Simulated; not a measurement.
## Collinear magnetic orders of hypothetical CaCo2Bi2

Does hypothetical CaCo2Bi2 prefer parallel or opposed moments?

Calculated with an electronic-structure code; PBE; plane-wave spin-polarised DFT, collinear, default PAW files, relaxation of atoms and cell.

**1. Starting point**

The structure is tetragonal, space group I4/mmm (No. 139). The conventional cell has a = 4.217 Å, b = 4.217 Å, c = 10.619 Å, α = 90.00°, β = 90.00°, γ = 90.00°. Nearest to Ca lie 8 Bi at 3.32 Å and 8 Co at 3.39 Å. Co has 4 Bi at 2.43 Å and 4 Co at 2.98 Å and 4 Ca at 3.39 Å nearest. Nearest to Bi lie 4 Co at 2.43 Å and 1 Bi at 2.90 Å and 4 Ca at 3.32 Å. invented: CaCo2As2 (I4/mmm) with Bi for As. Farther neighbours are not listed.

**2. A first, coarse relaxation**

Cell and atoms are relaxed together, until forces and stress fall under their thresholds.

Input file input.yaml:

```yaml
crystal:
  lattice:
    - [-2.108639, 2.108639, 5.309581]
    - [2.108639, -2.108639, 5.309581]
    - [2.108639, 2.108639, -5.309581]
  atoms:
    - { symbol: Ca, position: [0.0, 0.0, 0.0] }
    - { symbol: Co, position: [0.75, 0.25, 0.5], spin: 2.0 }
    - { symbol: Co, position: [0.25, 0.75, 0.5], spin: 2.0 }
    - { symbol: Bi, position: [0.36348384, 0.36348384, 0.0] }
    - { symbol: Bi, position: [0.63651616, 0.63651616, 0.0] }
magnetization:
  spin_polarized: true
kpoints:
  mp_grid: { grid: [8, 8, 8] }
hamiltonian:
  xc: pbe
scf:
  occupations: { method: fermi_dirac, width: 0.1 }
  lower_state_search: "off"
relax:
  adjacent_minimum: "off"
  f_tol: 0.05
  max_steps: 40
  cell: { stress_tol: 0.5 }
```

Command:

```sh
$ dft run input.yaml --threads 2 --pin off --max-ram 5120MiB --backend cpu --events-out ev --progress --plain --runs-dir out
```

Numbers of over 12 decimals in the logs are rounded to 6 here.

The log of the run:

```text
basis.fft_grid_basis auto: the FFT boxes are laid along the combinations [[1, 0, 1], [0, 1, 1], [0, 0, 1]] of the cell's own vectors, 4.217, 4.217 and 6.090 Å long. The dense box has 30×30×45 points. Along the cell's own vectors, as sized, it would have 45×45×45, 2.25 times as many. Of the 16 symmetry operations that the crystal satisfies within crystal.symmetry.tolerance (time reversal apart; of a slab, those that k [...]
Engine: dft, aarch64-unknown-linux-gnu
Pseudopotentials: kind: paw
Pseudopotential: Ca, paw, valence charge 10, recommended cutoff 420 eV (normal), Ca.paw
Pseudopotential: Co, paw, valence charge 17, recommended cutoff 420 eV (normal), Co.paw
Pseudopotential: Bi, paw, valence charge 15, recommended cutoff 420 eV (normal), Bi.paw
Functional definition: PBE
  parameter kappa = 0.804
  parameter beta = 0.066725
  exchange = pbe_x(kappa = kappa, mu = beta*pi^2/3)
  correlation = pbe_c(beta = beta)
Crystal: 5 atoms, lattice volume = 94.433 Å³
Basis set: ecut = 420 eV, 1805 PW (Γ), FFT grids on a1+a3, a2+a3, a3, exchange–correlation on 60×60×90 points (8 copies of the dense FFT grid, shifted against one another)
Bands: 47, of which v1, the nominal top of the filled ones, is band 37 counted from 1 (36 counted from 0)
Symmetry: 16 space group operations
Space group: I4/mmm (ITA 139), of the structure as read, at distance tolerance 4.6e-5 Å
Magnetic group: BNS 139.531 (UNI 1191), of the structure as read, at distance tolerance 4.6e-5 Å
k-points: 59 of 512
Non-local potential: Ca, projectors of the file, l = 0: 3, l = 1: 2, l = 2: 2
Non-local potential: Co, projectors of the file, l = 0: 3, l = 1: 2, l = 2: 3, l = 3: 1
Non-local potential: Bi, projectors of the file, l = 0: 2, l = 1: 2, l = 2: 2, l = 3: 2
PAW form: soft (Blöchl's): semilocal exchange-correlation on the pseudo side does not see the compensation charge
PAW one-centre angular grid: Ca, 110 points (default); XC on 64 Gauss nodes
PAW one-centre angular grid: Co, 590 points (default); XC on 64 Gauss nodes
PAW one-centre angular grid: Bi, 590 points (default); XC on 64 Gauss nodes
Initial density: superposition of atomic densities (chi_scale 0.1, normalization cell, long waves kept (reshape's long-wave potential 0.00 eV rms))
Starting moments: Σ|m| = 4 μB on 2 of 5 sites
Initial wavefunctions: pseudopotential atomic-orbital guess
Functional: x = pbe(κ = 0.804, μ = 0.219515), c = pbe(β = 0.066725)
SCF iter   1: F=—  HF=-36862.147834 eV  |F-HF|=—  |Δ(HF+E_count)|=         —  Δρ=9.87e-2 (↑3.32e-2 ↓9.87e-2)  dr2=8.45e0  dr2_m=3.28e0  M=1.757 μB ∫|m|=1.958 μB  β_m=0.30  ethr=3.10e-3  ⟨swp⟩=10.0  Hψ=25878  notcnv=0  defer=1
preconditioner: auto → Kerker (q_TF=auto, 2.620 Å⁻¹)  [metal: Δε(μ)=0.004 eV  Ē_g=15.096 eV  σ=0.100 eV  W_gap=0.01  n_scr=32 (ndim 8)  ℏωp=28.6 eV  f_vac=0.000  D(μ)=2.79/eV (n_scr^D=14)]
spin=Collinear: Kerker preconditioning applied to the charge; magnetization (m = ρ↑ − ρ↓) channel mixes plain (no charge-response kernel on spin).
SCF iter   2: F=—  HF=-36861.637448 eV  |F-HF|=—  |Δ(HF+E_count)|=   5.10e-1  Δρ=5.64e-2 (↑5.64e-2 ↓2.64e-2)  dr2=2.02e0  dr2_m=1.09e0  M=1.974 μB ∫|m|=2.250 μB  β_m=0.30  ethr=3.10e-3  ⟨swp⟩=2.2  Hψ=8791  notcnv=0  defer=149
SCF iter   3: F=—  HF=-36861.441387 eV  |F-HF|=—  |Δ(HF+E_count)|=   1.96e-1  Δρ=4.27e-2 (↑2.88e-2 ↓4.27e-2)  dr2=1.57e0  dr2_m=9.72e-1  M=1.750 μB ∫|m|=1.981 μB  β_m=0.30  ethr=2.73e-3  ⟨swp⟩=2.1  Hψ=7636  notcnv=0  defer=132
SCF iter   4: F=—  HF=-36861.108736 eV  |F-HF|=—  |Δ(HF+E_count)|=   3.33e-1  Δρ=2.53e-2 (↑2.53e-2 ↓2.05e-2)  dr2=4.75e-2  dr2_m=4.41e-1  M=1.784 μB ∫|m|=2.014 μB  β_m=0.30  ethr=2.12e-3  ⟨swp⟩=3.4  Hψ=11486  notcnv=0  defer=134
[...]
SCF 1 converged in 17 iterations: F = -36861.212304 eV  dr2 = 6.77e-8
[...]
relax step   1: F+E_penalty+E_count = -36861.21230381 eV  Δ(F+E_penalty+E_count) = +0.000e0 eV  max|allowed force component| = 1.103e0 eV/Å  Δτ_max = 0.0000 Å  P = +19.819 GPa  Ω = 94.433 Å³  (17 SCF iters, dr2 threshold 1.00e-7 eV, accepted)
[...]
relax step   2: F+E_penalty+E_count = -36862.07912340 eV  Δ(F+E_penalty+E_count) = -8.668e-1 eV  max|allowed force component| = 5.346e-1 eV/Å  Δτ_max = 0.0177 Å  P = +5.411 GPa  Ω = 106.557 Å³  energy of the carried Pulay correction = -5.177e-3 eV  (10 SCF iters, dr2 threshold 5.00e-7 eV, accepted)
[...]
relax step   4: F+E_penalty+E_count = -36862.18591836 eV  Δ(F+E_penalty+E_count) = -7.121e-3 eV  max|allowed force component| = 1.456e-1 eV/Å  Δτ_max = 0.0247 Å  P = -0.231 GPa  Ω = 113.776 Å³  energy of the carried Pulay correction = -7.974e-3 eV  (8 SCF iters, dr2 threshold 5.00e-7 eV, accepted)
[...]
relax step   6: F+E_penalty+E_count = -36862.21085423 eV  Δ(F+E_penalty+E_count) = -2.219e-2 eV  max|allowed force component| = 2.697e-2 eV/Å  Δτ_max = 0.0000 Å  P = +0.434 GPa  Ω = 113.053 Å³  stress off target by 6.39e-1 GPa  SCF on the basis re-selected at this cell (its energy is not comparable with the rows above)  (9 SCF iters)
[...]
relax step   8: F+E_penalty+E_count = -36862.21245064 eV  Δ(F+E_penalty+E_count) = -2.816e-4 eV  max|allowed force component| = 4.417e-3 eV/Å  Δτ_max = 0.0000 Å  P = +0.002 GPa  Ω = 113.868 Å³  stress off target by 6.82e-2 GPa  SCF on the basis re-selected at this cell (its energy is not comparable with the rows above)  (5 SCF iters)
basis re-selected at this cell: Δ(F+E_penalty+E_count) = -2.816e-4 eV, ΔP = -0.005 GPa vs the last step (what re-selecting the basis moved, of the pressure what is left beyond the Pulay correction that the steps carried, after the strain that the cell walked since its last selection, with what the two solves' SCF thresholds leave and, on support functions, any second-order correction that the steps lacked; it is no m [...]
SCF converged after 5 iterations
Magnetization: 1.6439 μB (37.8219 up, 36.1781 down)
Absolute magnetization: 1.8801 μB (∫|ρ↑−ρ↓|, with the PAW one-centre terms)
Spin contamination: 0.0618 ħ² per cell (⟨S²⟩ above its minimum at these occupations)
Per-site moments (μB) at R_I (Å): [(0.00728441, 1.451860), (0.844969, 1.062721), (0.844969, 1.062721), (-0.00415534, 1.062721), (-0.00415534, 1.062721)]
Free energy (F): -36862.212451 eV
Harris-Foulkes:  -36862.212451 eV  (|F-HF|=2.21e-9)
Internal energy: -36862.100338 eV  (E = F + TS)
E sigma→0 (E₀):  -36862.156394 eV
Entropy (-TS):   -0.112113 eV (-22.423 meV/atom)
Fermi energy:    11.993447 eV
--- Per-component energies (eV) ---
  E_band       = -955.914729
  E_kinetic    = 1793.017593
  E_local      = -12302.097511  (includes V_loc(G=0)·N_el)
  E_nonlocal   = 2110.995429
  E_hartree    = 4973.934559
  E_xc         = -753.448072
  E_vxc        = -864.978012  (∫ρ·V_xc dr)
  E_paw        = -25231.414518  (= ΣΔE_a)
  E_vpaw       = -1640.724186  (= ΣTr[D̂ρ^β])
  E_aug_tail   = -0.000710  (compensation charges beyond the density's cutoff)
  E_ewald      = -7453.087108
  E_smearing   = -0.112113  (= −TS)
  E_closure    = -0.000000  (closes the sum)
  Σ components = -36862.212451   (vs F -36862.212451, Δ=0.00e0)
--- Forces (eV/Å), atoms counted from 1 ---
  atom   1  Ca    -0.00000000     0.00000000     0.00000000
  atom   2  Co     0.00000000    -0.00000000     0.00000000
  atom   3  Co     0.00000000     0.00000000     0.00000000
  atom   4  Bi     0.00000000     0.00000000    -0.00441675
  atom   5  Bi     0.00000000    -0.00000000     0.00441675
  max |Σ_I F_I| component: 1.73e-18 eV/Å
--- Stress (GPa, compression-positive) ---
       -0.031631       0.000000      -0.000000
        0.000000      -0.031631       0.000000
        0.000000      -0.000000       0.068221
  P = ⅓ Tr σ = 0.0017 GPa (0.017 kbar)
--- Relaxed structure (6 steps of the walk, 6 accepted, 2 SCFs on fresh bases) ---
  F+E_penalty+E_count = -36862.21245064 eV   max|allowed force component| = 4.417e-3 eV/Å   (the final SCF, on the basis selected at the relaxed cell)
  cell:  # Å, volume = 113.8684 Å³
    - [-2.225286, 2.225286, 5.748723990646]
    - [2.225286, -2.225286, 5.748723990646]
    - [2.225286, 2.225286, -5.748723990646]
  atoms:
    - { symbol: Ca, position: [0, 0, 0] }
    - { symbol: Co, position: [0.75, 0.25, 0.5] }
    - { symbol: Co, position: [0.25, 0.75, 0.5] }
    - { symbol: Bi, position: [0.362914, 0.362914, 0] }
    - { symbol: Bi, position: [0.637086, 0.637086, 0] }
```

The job ended after 1.8 min (2 threads of Arm Neoverse V2, shared host; peak memory 0.72 GiB).

Relaxation path:

```
step  energy less that of the first step (eV)  largest force component (eV/Å)  pressure (GPa)  volume (Å³)
   1                                   0.0000                          1.1035           19.82        94.43
   2                                  -0.8668                          0.5346            5.41       106.56
   3                                  -0.9665                          0.1761            1.01       111.34
   4                                  -0.9736                          0.1456           -0.23       113.78
   5                                  -0.9764                          0.0220            0.00       113.05
  6*                                  -0.9985                          0.0270            0.43       113.05
   7                                  -0.9999                          0.0044            0.01       113.87
  8*                                  -1.0001                          0.0044            0.00       113.87
```

Relaxation steps marked * repeat the geometry before them on a plane-wave basis chosen anew for their cell, so energy and pressure can jump there.

Forces are held to the 16 operations that the run works with; a distortion that breaks them can't arise in this run.

```
conventional cell, symmetrised  before   after   change
                         a (Å)   4.217   4.451   +5.5 %
                         b (Å)   4.217   4.451   +5.5 %
                         c (Å)  10.619  11.497   +8.3 %
              volume (Å³/atom)   18.89   22.77  +20.6 %
```

The relaxation ends with a largest force component of 0.0044 eV/Å and a pressure of 0.00 GPa.

**3. Relaxing the structure**

This relaxation starts from the cell in which the run before ended, with a plane-wave basis chosen for that cell.

Input file input.yaml:

```yaml
crystal:
  lattice:
    - [-2.22528606, 2.22528606, 5.74872399]
    - [2.22528606, -2.22528606, 5.74872399]
    - [2.22528606, 2.22528606, -5.74872399]
  atoms:
    - { symbol: Ca, position: [0.0, 0.0, 0.0] }
    - { symbol: Co, position: [0.75, 0.25, 0.5], spin: 2.0 }
    - { symbol: Co, position: [0.25, 0.75, 0.5], spin: 2.0 }
    - { symbol: Bi, position: [0.36291416, 0.36291416, 0.0] }
    - { symbol: Bi, position: [0.63708584, 0.63708584, 0.0] }
magnetization:
  spin_polarized: true
kpoints:
  mp_grid: { grid: [12, 12, 12] }
hamiltonian:
  xc: pbe
scf:
  occupations: { method: fermi_dirac, width: 0.1 }
  lower_state_search: "off"
relax:
  adjacent_minimum: "off"
  f_tol: 0.01
  max_steps: 60
  cell: {}
```

The log of the run:

```text
[...]
Crystal: 5 atoms, lattice volume = 113.868 Å³
Basis set: ecut = 420 eV, 2227 PW (Γ), FFT grids on a1+a3, a2+a3, a3, exchange–correlation on 60×60×90 points (8 copies of the dense FFT grid, shifted against one another)
Bands: 47, of which v1, the nominal top of the filled ones, is band 37 counted from 1 (36 counted from 0)
Symmetry: 16 space group operations
[...]
k-points: 163 of 1728
[...]
Starting moments: Σ|m| = 4 μB on 2 of 5 sites
[...]
SCF iter   1: F=—  HF=-36863.139563 eV  |F-HF|=—  |Δ(HF+E_count)|=         —  Δρ=8.91e-2 (↑2.11e-2 ↓8.91e-2)  dr2=9.90e0  dr2_m=2.64e0  M=1.934 μB ∫|m|=2.168 μB  β_m=0.30  ethr=3.10e-3  ⟨swp⟩=10.1  Hψ=71367  notcnv=0
[...]
SCF iter  18: F=-36862.211712 eV  HF=-36862.211712 eV  |F-HF|=2.39e-8  |Δ(HF+E_count)|=   2.39e-8  Δρ=2.05e-6 (↑2.05e-6 ↓2.04e-6)  dr2=3.31e-8  dr2_m=1.38e-9  M=1.647 μB ∫|m|=1.878 μB  ethr=1.35e-10  ⟨swp⟩=3.3  Hψ=50272  notcnv=0
SCF 1 converged in 18 iterations: F = -36862.211712 eV  dr2 = 3.31e-8
[...]
relax step   1: F+E_penalty+E_count = -36862.21171184 eV  Δ(F+E_penalty+E_count) = +0.000e0 eV  max|allowed force component| = 1.423e-4 eV/Å  Δτ_max = 0.0000 Å  P = +0.006 GPa  Ω = 113.868 Å³  (18 SCF iters, dr2 threshold 1.00e-7 eV, accepted)
[...]
relax step   2: F+E_penalty+E_count = -36862.21173614 eV  Δ(F+E_penalty+E_count) = -2.430e-5 eV  max|allowed force component| = 1.038e-2 eV/Å  Δτ_max = 0.0004 Å  P = -0.002 GPa  Ω = 113.902 Å³  energy of the carried Pulay correction = -1.226e-5 eV  (7 SCF iters, dr2 threshold 1.12e-8 eV, accepted)
[...]
relax step   4: F+E_penalty+E_count = -36862.21177708 eV  Δ(F+E_penalty+E_count) = -4.094e-5 eV  max|allowed force component| = 1.003e-3 eV/Å  Δτ_max = 0.0015 Å  P = +0.006 GPa  Ω = 113.855 Å³  energy of the carried Pulay correction = +1.786e-6 eV  (12 SCF iters, accepted)
[...]
relax step   5: F+E_penalty+E_count = -36862.21177368 eV  Δ(F+E_penalty+E_count) = +3.392e-6 eV  max|allowed force component| = 1.006e-3 eV/Å  Δτ_max = 0.0000 Å  P = +0.006 GPa  Ω = 113.855 Å³  stress off target by 6.52e-3 GPa  SCF on the basis re-selected at this cell (its energy is not comparable with the rows above)  (8 SCF iters)
basis re-selected at this cell: Δ(F+E_penalty+E_count) = +3.392e-6 eV, ΔP = +0.000 GPa vs the last step (what re-selecting the basis moved, of the pressure what is left beyond the Pulay correction that the steps carried, after the strain that the cell walked since its last selection, with what the two solves' SCF thresholds leave and, on support functions, any second-order correction that the steps lacked; it is no m [...]
SCF converged after 8 iterations
Magnetization: 1.6413 μB (37.8206 up, 36.1794 down)
Absolute magnetization: 1.8771 μB (∫|ρ↑−ρ↓|, with the PAW one-centre terms)
[...]
Per-site moments (μB) at R_I (Å): [(0.00853903, 1.451017), (0.842179, 1.062680), (0.842179, 1.062680), (-0.00410552, 1.062680), (-0.00410552, 1.062680)]
Free energy (F): -36862.211774 eV
[...]
Internal energy: -36862.097907 eV  (E = F + TS)
E sigma→0 (E₀):  -36862.154841 eV
Entropy (-TS):   -0.113866 eV (-22.773 meV/atom)
Fermi energy:    11.993275 eV
[...]
--- Forces (eV/Å), atoms counted from 1 ---
  atom   1  Ca     0.00000000     0.00000000     0.00000000
  atom   2  Co     0.00000000     0.00000000     0.00000000
  atom   3  Co    -0.00000000     0.00000000    -0.00000000
  atom   4  Bi     0.00000000     0.00000000     0.00100558
  atom   5  Bi    -0.00000000     0.00000000    -0.00100558
  max |Σ_I F_I| component: 9.54e-18 eV/Å
--- Stress (GPa, compression-positive) ---
        0.006520      -0.000000       0.000000
       -0.000000       0.006520      -0.000000
        0.000000      -0.000000       0.006031
  P = ⅓ Tr σ = 0.0064 GPa (0.064 kbar)
--- Relaxed structure (4 steps of the walk, 3 accepted, 1 SCFs on fresh bases) ---
[...]
cell:  # Å, volume = 113.8553 Å³
    - [-2.223009, 2.223009, 5.759845]
    - [2.223009, -2.223009, 5.759845]
    - [2.223009, 2.223009, -5.759845]
  atoms:
    - { symbol: Ca, position: [0, 0, 0] }
    - { symbol: Co, position: [0.75, 0.250000, 0.5] }
    - { symbol: Co, position: [0.250000, 0.75, 0.5] }
    - { symbol: Bi, position: [0.363017, 0.363017, 0] }
    - { symbol: Bi, position: [0.636983, 0.636983, 0] }
```

It took 3.7 min on 2 threads; peak memory 1.2 GiB.

Relaxation path:

```
step  energy less that of the first step (eV)  largest force component (eV/Å)  pressure (GPa)  volume (Å³)
   1                                   0.0000                          0.0001            0.01       113.87
   2                                   0.0000                          0.0104            0.00       113.90
   3                                   0.0000                          0.0195            0.04       113.72
   4                                  -0.0001                          0.0010            0.01       113.86
  5*                                  -0.0001                          0.0010            0.01       113.86
```

Relaxation steps marked * repeat the geometry before them on a plane-wave basis chosen anew for their cell, so energy and pressure can jump there. Relaxation step 3 was tried and not accepted.

Forces are held to the 16 operations that the run works with; a distortion that breaks them can't arise in this run.

```
conventional cell, symmetrised  before   after  change
                         a (Å)   4.451   4.446  -0.1 %
                         b (Å)   4.451   4.446  -0.1 %
                         c (Å)  11.497  11.520  +0.2 %
              volume (Å³/atom)   22.77   22.77  -0.0 %
```

**4. Start 1: ferro ++**

The density is converged from the given moments; the state reached depends on that start.

All moments start parallel, the simplest order.

input.yaml, the sections that differ from step 3:

```yaml
crystal:
  lattice:
    - [-2.22300924, 2.22300924, 5.75984479]
    - [2.22300924, -2.22300924, 5.75984479]
    - [2.22300924, 2.22300924, -5.75984479]
  atoms:
    - { symbol: Ca, position: [0.0, 0.0, 0.0] }
    - { symbol: Co, position: [0.75, 0.25, 0.5], spin: 2.0 }
    - { symbol: Co, position: [0.25, 0.75, 0.5], spin: 2.0 }
    - { symbol: Bi, position: [0.36301721, 0.36301721, 0.0] }
    - { symbol: Bi, position: [0.63698279, 0.63698279, 0.0] }
checkpoint:
  write: ground.run
  compress: false
  write_wavefunctions: false
  write_every: 100000
# magnetization, kpoints, hamiltonian, scf: as in step 3
# relax: removed
```

The log of the run:

```text
[...]
Crystal: 5 atoms, lattice volume = 113.855 Å³
Basis set: ecut = 420 eV, 2243 PW (Γ), FFT grids on a1+a3, a2+a3, a3
Bands: 47, of which v1, the nominal top of the filled ones, is band 37 counted from 1 (36 counted from 0)
Symmetry: 16 space group operations
[...]
k-points: 163 of 1728
[...]
Starting moments: Σ|m| = 4 μB on 2 of 5 sites
[...]
SCF iter   1: F=—  HF=-36863.133324 eV  |F-HF|=—  |Δ(HF+E_count)|=         —  Δρ=8.89e-2 (↑2.11e-2 ↓8.89e-2)  dr2=9.84e0  dr2_m=2.63e0  M=1.937 μB ∫|m|=2.172 μB  β_m=0.30  ethr=3.10e-3  ⟨swp⟩=10.1  Hψ=71290  notcnv=0
[...]
SCF iter  20: F=-36862.211765 eV  HF=-36862.211765 eV  |F-HF|=4.16e-9  |Δ(HF+E_count)|=   3.35e-8  Δρ=1.26e-6 (↑6.31e-7 ↓1.26e-6)  dr2=6.38e-9  dr2_m=3.17e-10  M=1.641 μB ∫|m|=1.874 μB  ethr=1.35e-10  ⟨swp⟩=2.0  Hψ=32834  notcnv=0
SCF 1 converged in 20 iterations: F = -36862.211765 eV  dr2 = 6.38e-9
[...]
SCF converged after 20 iterations
Magnetization: 1.6413 μB (37.8206 up, 36.1794 down)
Absolute magnetization: 1.8770 μB (∫|ρ↑−ρ↓|, with the PAW one-centre terms)
[...]
Per-site moments (μB) at R_I (Å): [(0.00853802, 1.451017), (0.842167, 1.062680), (0.842167, 1.062680), (-0.00410514, 1.062680), (-0.00410514, 1.062680)]
Free energy (F): -36862.211765 eV
[...]
Internal energy: -36862.097898 eV  (E = F + TS)
E sigma→0 (E₀):  -36862.154831 eV
Entropy (-TS):   -0.113866 eV (-22.773 meV/atom)
Fermi energy:    11.993272 eV
[...]
```

Elapsed: 69 s, on 2 threads; peak memory 1.2 GiB.

Reading the cycles: dr2 is the Hartree energy of the density residual (eV), the measure of convergence; HF is the Harris–Foulkes estimate of the energy, which meets the free energy F at convergence.

Site moment by atom:

```
atom  site moment (μB)
 Ca1             0.009
 Co2             0.842
 Co3             0.842
 Bi4            -0.004
 Bi5            -0.004
```

The run ends ferromagnetic, with moments up to 0.842 μB.

[end of part 1 of 2]

[Logs and program files are shortened in this print: banners, set-up blocks, solver, clock and traceback lines can be left out without a mark of their own.]

[Logs are printed without paths, hosts, clocks, repeated set-up lines and the standing remarks that a program may print on its own settings, such as how far it seeks lower states.]

[Hosts, paths, dates, database ids (printed as entryN), source tags and the programs' standing remarks are cut or masked in the printed files.]

[Where a cell is said to come from a database of computed structures, the database is the Materials Project.]
